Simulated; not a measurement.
**The interstitial Li_i (void) in ZrO2 (P2_1/c) at charge 0**

Wanted: the geometry of Li_i (void) at charge 0 in ZrO2 (P2_1/c), and the states that it brings. We take a cell of 96 host atoms with 1 Li put in.

Calculated with an electronic-structure code; plane-wave PAW DFT, r2SCAN; relaxation and single points of a defect supercell.

## 1. The starting structure

The cell holds 97 atoms: 32 Zr, 64 O and 1 Li. Its edges and angles: a = 10.304 Å, b = 10.454 Å, c = 10.658 Å, α = 90.0°, β = 99.4°, γ = 90.0°. It derives from ZrO2 (space group P2_1/c). Nearest the centre at fractional (0.042, 0.491, 0.255): Li97 at 0.00 Å, Zr28 at 2.04 Å, O59 at 2.04 Å, O30 at 2.04 Å, O29 at 2.04 Å, O60 at 2.07 Å, O8 at 2.25 Å, Zr49 at 2.57 Å.

Screening for the image-charge correction: ε∞ = principal values (4.99, 5.46, 5.48), ε0 = principal values (17.55, 22.75, 24.92), computed on the host (DFPT, PBEsol, on the r2SCAN cell), and a cell off the functional's own equilibrium shifts the ionic part.

The cell's shortest repeat is 10.3 Å.

Spin is on, and the cell's moment is fixed at 1 μB.

## 2. Relaxing the atoms, r2SCAN

Each atom starts 0.05 Å or so off its site in a random direction. Forces are taken at one point at (¼, ¼, ¼). The electron count is odd, so at least one spin is unpaired; this run locks the moment at 1 μB.

Input file q0_M1.relax/input.yaml:

```yaml
crystal:
  lattice:
    - [10.30448712, 0.0, 0.00352834]
    - [0.0, 10.45403705, 0.0]
    - [-1.74354127, 0.0, 10.51483505]
  atoms:
    - { symbol: Zr, position: [0.36192815, 0.47894413, 0.39512011] }
    - { symbol: Zr, position: [0.36192815, 0.27105587, 0.14512011] }
    - { symbol: Zr, position: [0.13807185, 0.22894413, 0.35487989] }
[... 1 atom line left out ...]
    - { symbol: O, position: [0.0346024, 0.08315554, 0.42201239] }
    - { symbol: O, position: [0.0346024, 0.16684446, 0.17201239] }
[... 1 atom line left out ...]
    - { symbol: O, position: [0.22480158, 0.37868602, 0.23895345] }
    - { symbol: O, position: [0.27519842, 0.12131398, 0.26104655] }
    - { symbol: O, position: [0.22480158, 0.37131398, 0.48895345] }
    - { symbol: O, position: [0.4653976, 0.33315554, 0.32798761] }
    - { symbol: O, position: [0.4653976, 0.41684446, 0.07798761] }
[... 6 atom lines left out ...]
    - { symbol: O, position: [0.27519842, 0.12868602, 0.51104655] }
[... 2 atom lines left out ...]
    - { symbol: O, position: [0.22480158, 0.37131398, 0.98895345] }
[... 3 atom lines left out ...]
    - { symbol: Zr, position: [0.36192815, 0.77105587, 0.14512011] }
    - { symbol: Zr, position: [0.13807185, 0.72894413, 0.35487989] }
    - { symbol: Zr, position: [0.13807185, 0.52105587, 0.10487989] }
    - { symbol: O, position: [0.0346024, 0.58315554, 0.42201239] }
    - { symbol: O, position: [0.0346024, 0.66684446, 0.17201239] }
    - { symbol: O, position: [0.27519842, 0.62868602, 0.01104655] }
    - { symbol: O, position: [0.22480158, 0.87868602, 0.23895345] }
    - { symbol: O, position: [0.27519842, 0.62131398, 0.26104655] }
    - { symbol: O, position: [0.22480158, 0.87131398, 0.48895345] }
[... 5 atom lines left out ...]
    - { symbol: Zr, position: [0.13807185, 0.52105587, 0.60487989] }
    - { symbol: O, position: [0.0346024, 0.58315554, 0.92201239] }
    - { symbol: O, position: [0.0346024, 0.66684446, 0.67201239] }
    - { symbol: O, position: [0.27519842, 0.62868602, 0.51104655] }
[... 5 atom lines left out ...]
    - { symbol: Zr, position: [0.86192815, 0.47894413, 0.39512011] }
    - { symbol: Zr, position: [0.86192815, 0.27105587, 0.14512011] }
[... 5 atom lines left out ...]
    - { symbol: O, position: [0.72480158, 0.37868602, 0.23895345] }
    - { symbol: O, position: [0.77519842, 0.12131398, 0.26104655] }
    - { symbol: O, position: [0.72480158, 0.37131398, 0.48895345] }
    - { symbol: O, position: [0.9653976, 0.33315554, 0.32798761] }
    - { symbol: O, position: [0.9653976, 0.41684446, 0.07798761] }
    - { symbol: Zr, position: [0.86192815, 0.47894413, 0.89512011] }
[... 8 atom lines left out ...]
    - { symbol: O, position: [0.72480158, 0.37131398, 0.98895345] }
    - { symbol: O, position: [0.9653976, 0.33315554, 0.82798761] }
    - { symbol: O, position: [0.9653976, 0.41684446, 0.57798761] }
[... 1 atom line left out ...]
    - { symbol: Zr, position: [0.86192815, 0.77105587, 0.14512011] }
    - { symbol: Zr, position: [0.63807185, 0.72894413, 0.35487989] }
    - { symbol: Zr, position: [0.63807185, 0.52105587, 0.10487989] }
[... 2 atom lines left out ...]
    - { symbol: O, position: [0.77519842, 0.62868602, 0.01104655] }
[... 1 atom line left out ...]
    - { symbol: O, position: [0.77519842, 0.62131398, 0.26104655] }
[... 1 atom line left out ...]
    - { symbol: O, position: [0.9653976, 0.83315554, 0.32798761] }
    - { symbol: O, position: [0.9653976, 0.91684446, 0.07798761] }
[... 6 atom lines left out ...]
    - { symbol: O, position: [0.77519842, 0.62868602, 0.51104655] }
[... 5 atom lines left out ...]
    - { symbol: Li, position: [0.042245, 0.490765, 0.254874] }
  host:
    repeats: [2, 2, 2]
    atoms:
      - { symbol: Zr, position: [0.7238563, 0.95788826, 0.79024022] }
      - { symbol: Zr, position: [0.7238563, 0.54211174, 0.29024022] }
      # ... 10 more atoms of the perfect host
basis:
  ecutwfc: 500
  xc_grid: 2
hamiltonian:
  xc: r2scan
  pseudopotentials: { kind: paw, paw: { folder: soft_1 } }
kpoints:
  mp_grid: { grid: [1, 1, 1], shift: [0.25, 0.25, 0.25] }
magnetization:
  spin_polarized: true
  initial_magnetization: 1
  spin_locking: { lock_magnetization: hard }
scf:
  occupations: { method: fixed }
  max_iter: 80
output:
  forces: true
  charged_corrections:
    epsilon: [[5.41, 0.0, 0.17], [0.0, 5.46, 0.0], [0.17, 0.0, 5.06]]
    static_epsilon: [[24.57, 0.0, 1.56], [0.0, 22.75, 0.0], [1.56, 0.0, 17.9]]
    defect_position: [0.042245, 0.490765, 0.254874]
relax:
  f_tol: 0.02
  max_steps: 80
  random_displacement: { amplitude: 0.05, seed: 7105 }
checkpoint:
  write: "../q0_M1.relax.run"
  compress: false
  write_wavefunctions: true
  write_every: 100000
```

On the command line:

```
> dft run input.yaml --threads 4 --pin off --max-ram 15073MiB --backend cpu --events-out ev --progress --plain --runs-dir out
```

Numbers of over 12 decimals in the logs are rounded to 6 here.

Log:

```text
[... repeated set-up lines and file paths are left out, and long positions are rounded to six places ...]
Warning: This run holds its total moment fixed (magnetization.spin_locking.lock_magnetization: hard) and mixes its density by anderson or broyden (scf.mixing.algorithm, typed or taken by auto). [...]
Engine: dft, x86_64-unknown-linux-gnu
Pseudopotentials: kind: paw
Pseudopotential: Zr, paw, valence charge 12, recommended cutoff 500 eV (meta_gga), soft_1/Zr.paw
Pseudopotential: O, paw, valence charge 6, recommended cutoff 500 eV (meta_gga), soft_1/O.paw
Pseudopotential: Li, paw, valence charge 3, recommended cutoff 500 eV (meta_gga), soft_1/Li.paw
Functional definition: r2SCAN
  parameter k0 = 0.174
  parameter k1 = 0.065
  parameter a1 = 4.9479
  exchange = r2scan_x(k0 = k0, k1 = k1, a1 = a1)
  correlation = r2scan_c
Crystal: 97 atoms, lattice volume = 1132.759 Å³
Basis set: ecut = 500 eV, 28759 PW (Γ), exchange–correlation on 160×160×160 points (8 copies of the dense FFT grid, shifted against one another)
Bands: 483, of which v1, the nominal top of the filled ones, is band 386 counted from 1 (385 counted from 0)
Symmetry: 1 space group operations
k-points: 1
Non-local potential: Zr, projectors of the file, l = 0: 3, l = 1: 2, l = 2: 2, l = 3: 1
Non-local potential: O, projectors of the file, l = 0: 2, l = 1: 2, l = 2: 1
Non-local potential: Li, projectors of the file, l = 0: 3, l = 1: 2, l = 2: 1
PAW form: soft (Blöchl's): semilocal exchange-correlation on the pseudo side does not see the compensation charge
PAW frozen core: Zr, regenerated for the run's functional (the file was generated under x = pbe(κ = 0.804, μ = 0.219515), c = pbe(β = 0.066725))
PAW frozen core: O, regenerated for the run's functional (the file was generated under x = pbe(κ = 0.804, μ = 0.219515), c = pbe(β = 0.066725))
PAW one-centre angular grid: Zr, 590 points (default); XC on 160 Gauss nodes
PAW one-centre angular grid: O, 302 points (default); XC on 160 Gauss nodes
PAW one-centre angular grid: Li, 302 points (default); XC on 295 of its mesh's 2161 points in the sphere
Initial density: superposition of atomic densities (chi_scale 0.1, normalization cell, long waves kept (reshape's long-wave potential 0.15 eV rms))
Starting moments: Σ|m| = 1 μB on 97 of 97 sites
Initial wavefunctions: pseudopotential atomic-orbital guess
Functional: x = r2scan, c = r2scan; τ floored in thin density (d = 2e-4 eV/Å³)
SCF iter   1: F=—  HF=-171021.836151 eV  |F-HF|=—  |Δ(HF+E_count)|=         —  Δρ=3.14e-2 (↑3.14e-2 ↓3.12e-2)  dr2=4.83e1  dr2_τ=2.14e0  dr2_m=1.35e-1  M=1.000 μB ∫|m|=1.063 μB  β_m=1.20  ethr=3.10e-3  ⟨swp⟩=5.0  Hψ=2650  notcnv=0  defer=188
preconditioner: auto → Resta (q_TF=auto, 2.559 Å⁻¹)  ε∞=5.1  [insulator: Δε(μ)=0.448 eV  Ē_g=12.380 eV  n_scr=316 (ndim 8)  ℏωp=25.0 eV  f_vac=0.000  ε∞_Penn≈5.1]
spin=Collinear: Resta preconditioning applied to the charge; magnetization (m = ρ↑ − ρ↓) channel mixes plain (no charge-response kernel on spin).
SCF iter   2: F=—  HF=-171022.168140 eV  |F-HF|=—  |Δ(HF+E_count)|=   3.32e-1  Δρ=2.19e-2 (↑2.19e-2 ↓2.19e-2)  dr2=2.23e1  dr2_τ=2.70e-1  dr2_m=2.79e-3  M=1.000 μB ∫|m|=1.109 μB  β_m=1.20  ethr=3.10e-3  ⟨swp⟩=2.5  Hψ=1737  notcnv=0  defer=187  κ⁻¹=1.0e0(r=1)
SCF iter   3: F=—  HF=-171024.895043 eV  |F-HF|=—  |Δ(HF+E_count)|=    2.73e0  Δρ=1.32e-2 (↑1.32e-2 ↓1.29e-2)  dr2=6.08e0  dr2_τ=9.72e-2  dr2_m=5.57e-2  M=1.000 μB ∫|m|=1.099 μB  β_m=1.20  ethr=2.90e-3  ⟨swp⟩=4.0  Hψ=1505  notcnv=0  defer=188  κ⁻¹=1.6e-1(r=2)
SCF iter   4: F=—  HF=-171025.663546 eV  |F-HF|=—  |Δ(HF+E_count)|=   7.69e-1  Δρ=8.03e-3 (↑8.03e-3 ↓7.46e-3)  dr2=2.89e0  dr2_τ=2.87e-2  dr2_m=1.01e-2  M=1.000 μB ∫|m|=1.106 μB  β_m=1.20  ethr=7.89e-4  ⟨swp⟩=2.0  Hψ=1751  notcnv=0  defer=190  κ⁻¹=2.6e-2(r=3)
SCF iter   5: F=—  HF=-171025.480070 eV  |F-HF|=—  |Δ(HF+E_count)|=   1.83e-1  Δρ=3.91e-3 (↑3.23e-3 ↓3.91e-3)  dr2=6.70e-1  dr2_τ=1.02e-2  dr2_m=1.46e-2  M=1.000 μB ∫|m|=1.118 μB  β_m=1.20  ethr=3.74e-4  ⟨swp⟩=4.0  Hψ=1519  notcnv=0  defer=189  κ⁻¹=1.7e-2(r=4)
SCF iter   6: F=—  HF=-171025.609393 eV  |F-HF|=—  |Δ(HF+E_count)|=   1.29e-1  Δρ=3.42e-3 (↑3.42e-3 ↓1.59e-3)  dr2=5.00e-1  dr2_τ=6.63e-3  dr2_m=2.59e-2  M=1.000 μB ∫|m|=1.113 μB  β_m=1.20  ethr=8.68e-5  ⟨swp⟩=4.0  Hψ=1689  notcnv=0  defer=191  κ⁻¹=2.2e-3(r=5)
SCF iter   7: F=—  HF=-171025.605406 eV  |F-HF|=—  |Δ(HF+E_count)|=   3.99e-3  Δρ=2.67e-3 (↑2.67e-3 ↓1.44e-3)  dr2=3.40e-1  dr2_τ=3.85e-3  dr2_m=1.31e-2  M=1.000 μB ∫|m|=1.108 μB  β_m=1.20  ethr=6.48e-5  ⟨swp⟩=3.0  Hψ=1169  notcnv=0  defer=191  κ⁻¹=2.5e-4(r=6)
SCF iter   8: F=—  HF=-171025.592971 eV  |F-HF|=—  |Δ(HF+E_count)|=   1.24e-2  Δρ=8.55e-4 (↑8.55e-4 ↓8.46e-4)  dr2=2.50e-2  dr2_τ=6.18e-4  dr2_m=1.25e-3  M=1.000 μB ∫|m|=1.113 μB  β_m=1.20  ethr=4.41e-5  ⟨swp⟩=5.0  Hψ=1527  notcnv=0  defer=191  κ⁻¹=1.2e-4(r=7)
SCF iter   9: F=—  HF=-171025.600464 eV  |F-HF|=—  |Δ(HF+E_count)|=   7.49e-3  Δρ=7.59e-4 (↑7.59e-4 ↓5.89e-4)  dr2=2.29e-2  dr2_τ=3.60e-4  dr2_m=6.62e-4  M=1.000 μB ∫|m|=1.111 μB  β_m=1.20  ethr=3.24e-6  ⟨swp⟩=2.5  Hψ=1650  notcnv=0  defer=191  κ⁻¹=8.3e-5(r=8)
SCF iter  10: F=—  HF=-171025.602587 eV  |F-HF|=—  |Δ(HF+E_count)|=   2.12e-3  Δρ=4.09e-4 (↑4.09e-4 ↓3.15e-4)  dr2=5.95e-3  dr2_τ=1.19e-4  dr2_m=2.64e-4  M=1.000 μB ∫|m|=1.108 μB  β_m=1.20  ethr=2.97e-6  ⟨swp⟩=3.0  Hψ=1512  notcnv=0  defer=191  κ⁻¹=7.2e-5(r=8)
SCF iter  11: F=—  HF=-171025.602094 eV  |F-HF|=—  |Δ(HF+E_count)|=   4.93e-4  Δρ=1.77e-4 (↑1.77e-4 ↓1.23e-4)  dr2=1.18e-3  dr2_τ=2.23e-5  dr2_m=6.38e-5  M=1.000 μB ∫|m|=1.106 μB  β_m=1.20  ethr=7.72e-7  ⟨swp⟩=2.0  Hψ=1692  notcnv=0  defer=191  κ⁻¹=1.2e-4(r=8)
SCF iter  12: F=—  HF=-171025.602148 eV  |F-HF|=—  |Δ(HF+E_count)|=   5.45e-5  Δρ=7.48e-5 (↑7.48e-5 ↓7.34e-5)  dr2=1.71e-4  dr2_τ=4.48e-6  dr2_m=2.25e-6  M=1.000 μB ∫|m|=1.106 μB  β_m=1.20  ethr=1.53e-7  ⟨swp⟩=2.0  Hψ=1508  notcnv=0  defer=191  κ⁻¹=3.4e-5(r=8)
SCF iter  13: F=—  HF=-171025.602221 eV  |F-HF|=—  |Δ(HF+E_count)|=   7.24e-5  Δρ=4.88e-5 (↑4.88e-5 ↓4.57e-5)  dr2=6.75e-5  dr2_τ=1.87e-6  dr2_m=8.29e-7  M=1.000 μB ∫|m|=1.106 μB  β_m=1.20  ethr=2.22e-8  ⟨swp⟩=2.5  Hψ=1495  notcnv=0  defer=191  κ⁻¹=8.7e-6(r=8)
SCF iter  14: F=—  HF=-171025.602264 eV  |F-HF|=—  |Δ(HF+E_count)|=   4.30e-5  Δρ=2.17e-5 (↑2.17e-5 ↓1.84e-5)  dr2=1.38e-5  dr2_τ=3.69e-7  dr2_m=5.61e-7  M=1.000 μB ∫|m|=1.106 μB  β_m=1.20  ethr=8.76e-9  ⟨swp⟩=2.0  Hψ=1507  notcnv=0  defer=191  κ⁻¹=1.6e-5(r=8)
[...]
relax step   6: F+E_penalty+E_count = -171028.46272789 eV  Δ(F+E_penalty+E_count) = -2.439e-2 eV  max|allowed force component| = 3.674e-2 eV/Å  Δτ_max = 0.0278 Å  (9 SCF iters, dr2 threshold 4.00e-6 eV, accepted)
SCF iter   1: F=—  HF=-171028.463048 eV  |F-HF|=—  |Δ(HF+E_count)|=         —  Δρ=1.59e-4 (↑1.59e-4 ↓1.57e-4)  dr2=8.19e-4  dr2_τ=3.91e-3  dr2_m=3.31e-6  M=1.000 μB ∫|m|=1.115 μB  β_m=1.20  ethr=9.32e-7  ⟨swp⟩=4.0  Hψ=2050  notcnv=0  defer=191
SCF iter   2: F=—  HF=-171028.465259 eV  |F-HF|=—  |Δ(HF+E_count)|=   2.21e-3  Δρ=1.14e-4 (↑1.14e-4 ↓1.14e-4)  dr2=4.25e-4  dr2_τ=7.60e-6  dr2_m=9.29e-8  M=1.000 μB ∫|m|=1.115 μB  β_m=1.20  ethr=1.06e-7  ⟨swp⟩=2.0  Hψ=1798  notcnv=0  defer=191  κ⁻¹=1.0e0(r=1)
SCF iter   3: F=—  HF=-171028.465234 eV  |F-HF|=—  |Δ(HF+E_count)|=   2.54e-5  Δρ=6.18e-5 (↑6.15e-5 ↓6.18e-5)  dr2=1.14e-4  dr2_τ=2.44e-6  dr2_m=2.09e-7  M=1.000 μB ∫|m|=1.115 μB  β_m=1.20  ethr=5.51e-8  ⟨swp⟩=2.5  Hψ=1236  notcnv=0  defer=180  κ⁻¹=3.1e-2(r=2)
SCF iter   4: F=—  HF=-171028.465244 eV  |F-HF|=—  |Δ(HF+E_count)|=   1.07e-5  Δρ=2.41e-5 (↑2.41e-5 ↓2.32e-5)  dr2=2.45e-5  dr2_τ=3.17e-7  dr2_m=4.89e-8  M=1.000 μB ∫|m|=1.115 μB  β_m=1.20  ethr=1.48e-8  ⟨swp⟩=2.0  Hψ=1167  notcnv=0  defer=180  κ⁻¹=1.3e-3(r=3)
SCF iter   5: F=—  HF=-171028.463427 eV  |F-HF|=—  |Δ(HF+E_count)|=   1.82e-3  Δρ=1.19e-5 (↑1.09e-5 ↓1.19e-5)  dr2=5.16e-6  dr2_τ=1.10e-7  dr2_m=8.71e-8  M=1.000 μB ∫|m|=1.115 μB  β_m=1.20  ethr=3.18e-9  ⟨swp⟩=2.5  Hψ=1390  notcnv=0  defer=180  κ⁻¹=7.4e-4(r=4)
SCF iter   6: F=—  HF=-171028.463428 eV  |F-HF|=—  |Δ(HF+E_count)|=   1.67e-6  Δρ=6.68e-6 (↑6.68e-6 ↓5.57e-6)  dr2=2.07e-6  dr2_τ=2.45e-8  dr2_m=3.84e-8  M=1.000 μB ∫|m|=1.115 μB  β_m=1.20  ethr=6.69e-10  ⟨swp⟩=2.5  Hψ=1339  notcnv=0  defer=180  κ⁻¹=6.9e-5(r=5)
SCF iter   7: F=—  HF=-171028.463428 eV  |F-HF|=—  |Δ(HF+E_count)|=   8.11e-8  Δρ=4.64e-6 (↑4.64e-6 ↓4.50e-6)  dr2=8.96e-7  dr2_τ=1.12e-8  dr2_m=2.26e-9  M=1.000 μB ∫|m|=1.115 μB  β_m=1.20  ethr=2.68e-10  ⟨swp⟩=1.5  Hψ=787  notcnv=0  defer=180  κ⁻¹=3.6e-5(r=6)
SCF iter   8: F=—  HF=-171028.463429 eV  |F-HF|=—  |Δ(HF+E_count)|=   1.91e-7  Δρ=2.43e-6 (↑2.43e-6 ↓1.61e-6)  dr2=2.61e-7  dr2_τ=3.51e-9  dr2_m=9.85e-9  M=1.000 μB ∫|m|=1.115 μB  β_m=1.20  ethr=1.16e-10  ⟨swp⟩=2.5  Hψ=1492  notcnv=0  defer=180  κ⁻¹=3.3e-6(r=7)
SCF iter   9: F=-171028.463429 eV  HF=-171028.463429 eV  |F-HF|=5.82e-10  |Δ(HF+E_count)|=   3.26e-9  Δρ=1.12e-6 (↑1.12e-6 ↓1.05e-6)  dr2=4.80e-8  dr2_τ=7.57e-10  dr2_m=7.15e-10  M=1.000 μB ∫|m|=1.115 μB  ethr=1.30e-11  ⟨swp⟩=3.5  Hψ=2516  notcnv=0
SCF 7 converged in 9 iterations: F = -171028.463429 eV  dr2 = 4.80e-8
relax step   7: F+E_penalty+E_count = -171028.46342866 eV  Δ(F+E_penalty+E_count) = -7.008e-4 eV  max|allowed force component| = 1.950e-2 eV/Å  Δτ_max = 0.0050 Å  (9 SCF iters, accepted)
NSCF: frozen V_eff on 1 k-points
the band table was solved once a step of the walk had ended and its energy, with any forces and stress, was formed, with the checks that follow a solve (4031 applications of the Hamiltonian). They found nothing against the state; [...]
iter 1 solved again at ethr=6.22e-12 eV; its pass at ethr=3.10e-3 eV (dr2=4.80e-8 eV) is discarded
SCF iter   1: F=—  HF=-171028.463429 eV  |F-HF|=—  |Δ(HF+E_count)|=         —  Δρ=1.12e-6 (↑1.12e-6 ↓1.05e-6)  dr2=4.80e-8  dr2_τ=7.57e-10  dr2_m=7.17e-10  M=1.000 μB ∫|m|=1.115 μB  β_m=1.20  ethr=6.22e-12  ⟨swp⟩=1.0  Hψ=2682  notcnv=0
SCF iter   2: F=-171028.463429 eV  HF=-171028.463429 eV  |F-HF|=1.05e-9  |Δ(HF+E_count)|=   6.17e-9  Δρ=8.03e-7 (↑8.03e-7 ↓7.97e-7)  dr2=2.85e-8  dr2_τ=3.44e-10  dr2_m=2.33e-11  M=1.000 μB ∫|m|=1.115 μB  ethr=6.22e-12  ⟨swp⟩=2.0  Hψ=1745  notcnv=0
SCF 8 converged in 2 iterations: F = -171028.463429 eV  dr2 = 2.85e-8
NSCF: frozen V_eff on 1 k-points
the band table was solved once a step of the walk had ended and its energy, with any forces and stress, was formed, with the checks that follow a solve (2693 applications of the Hamiltonian). They found nothing against the state; [...]
SCF converged after 2 iterations
Stability not checked: this state was not tested for a lower state beside it, because the mixer in use, unlike msr1, does not test its closes by its own steps (another_mixer; see scf.mixing.algorithm and scf.lower_state_search)
Magnetization: 1.0000 μB (386.0000 up, 385.0000 down)
Absolute magnetization: 1.1228 μB (∫|ρ↑−ρ↓|, with the PAW one-centre terms)
Spin contamination: 0.0005 ħ² per cell (⟨S²⟩ above its minimum at these occupations)
Per-site moments (μB) at R_I (Å): [(0.016610, 0.845224), (0.019078, 0.848785), (0.023166, 0.840336), [... 94 left out ...]
Free energy (F): -171028.463429 eV
Harris-Foulkes:  -171028.463429 eV  (|F-HF|=1.05e-9)
Internal energy: -171028.463429 eV  (E = F + TS)
E sigma→0 (E₀):  -171028.463429 eV
Fermi energy:    14.284756 (↑ 14.284756, ↓ 9.960858) eV
--- Per-component energies (eV) ---
  E_band       = -3657.283990
  E_kinetic    = 21065.256756
  E_local      = -39777.571485  (includes V_loc(G=0)·N_el)
  E_nonlocal   = 5580.578381
  E_hartree    = 13867.461624
  E_xc         = -9398.135391
  E_vxc        = -13130.281352  (∫ρ·V_xc dr)
  E_paw        = -105945.509825  (= ΣΔE_a)
  E_vpaw       = -5932.002701  (= ΣTr[D̂ρ^β])
  E_aug_tail   = 0.017071  (compensation charges beyond the density's cutoff)
  E_vtau       = 801.795812  (kinetic-family band-sum trace: ∫τ·v_τ [+ j·A + Jᵃ·Aᵃ] dr)
  E_ewald      = -56413.244588
  E_core_change = -7.315970  (= ΣΔE_core)
  E_smearing   = -0.000000  (= −TS)
  E_closure    = -0.000000  (closes the sum)
  Σ components = -171028.463429   (vs F -171028.463429, Δ=0.00e0)
--- Forces (eV/Å), atoms counted from 1 ---
  atom   1  Zr     0.00569597    -0.00309965     0.00705479
  atom   2  Zr    -0.00254864     0.00713260     0.01105508
  [... 5 atoms left out ...]
  atom   8  O      0.00232966    -0.00809917    -0.00599319
  [... 18 atoms left out ...]
  atom  27  Zr    -0.00326475    -0.00517467     0.00311532
  atom  28  Zr    -0.00746436    -0.00289348     0.01420279
  atom  29  O      0.00977088     0.00082220    -0.01530185
  atom  30  O     -0.00692909     0.00741461    -0.00291759
  [... 2 atoms left out ...]
  atom  33  O      0.00122016     0.00018086    -0.00113413
  [... 15 atoms left out ...]
  atom  49  Zr     0.01952431     0.00097708    -0.01562303
  [... 9 atoms left out ...]
  atom  59  O      0.00496716    -0.00069634    -0.00845611
  atom  60  O     -0.00487309    -0.00340321    -0.00147540
  [... 36 atoms left out ...]
  atom  97  Li    -0.00838463     0.00038175     0.00898741
  max |Σ_I F_I| component: 1.35e-3 eV/Å
--- Band table (eV) ---
  k-point 0 ↑: bands = ["-38.9346", "-38.9254", "-38.9216", "-38.9142", [... 475 left out ...] "17.5596", "17.6264", "17.6507", "17.6806"]
  k-point 0 ↓: bands = ["-38.9203", "-38.9084", "-38.8977", "-38.8952", [... 475 left out ...] "17.5763", "17.6419", "17.6670", "17.6957"]
--- Relaxed structure (7 steps of the walk, 7 accepted, 0 SCFs on fresh bases) ---
  F+E_penalty+E_count = -171028.46342866 eV   max|allowed force component| = 1.950e-2 eV/Å
  atoms:
    - { symbol: Zr, position: [0.361419, 0.480291, 0.394002] }
    - { symbol: Zr, position: [0.361695, 0.272058, 0.145173] }
    [... 5 atoms left out ...]
    - { symbol: O, position: [0.215834, 0.385112, 0.238629] }
    [... 18 atoms left out ...]
    - { symbol: Zr, position: [0.139984, 0.730824, 0.353905] }
    - { symbol: Zr, position: [0.149210, 0.526500, 0.090577] }
    - { symbol: O, position: [0.033993, 0.575240, 0.415261] }
    - { symbol: O, position: [0.035779, 0.658984, 0.174988] }
    [... 2 atoms left out ...]
    - { symbol: O, position: [0.278467, 0.623218, 0.256500] }
    [... 15 atoms left out ...]
    - { symbol: Zr, position: [0.849529, 0.478328, 0.402059] }
    [... 9 atoms left out ...]
    - { symbol: O, position: [0.963750, 0.333939, 0.329920] }
    - { symbol: O, position: [0.969744, 0.421299, 0.084772] }
    [... 36 atoms left out ...]
    - { symbol: Li, position: [0.043063, 0.472330, 0.272704] }
```

It took 17 min on 4 threads of Intel Xeon Platinum 8259CL at 2.50GHz (Skylake/Cascade Lake), shared host; peak memory 7.8 GiB.

(Continued in part 2 of 2.)

[Logs are printed without paths, hosts, clocks, repeated set-up lines and the standing remarks that a program may print on its own settings, such as how far it seeks lower states.]

[Hosts, paths, dates, database ids (printed as entryN), source tags and the programs' standing remarks are cut or masked in the printed files.]

[A defect's name tells the site on which it was built; relaxed atoms can leave that site.]

[For some hosts the program warned that the k-mesh of the response run may be too coarse for force constants and the static dielectric constant; such warnings are not shown here.]
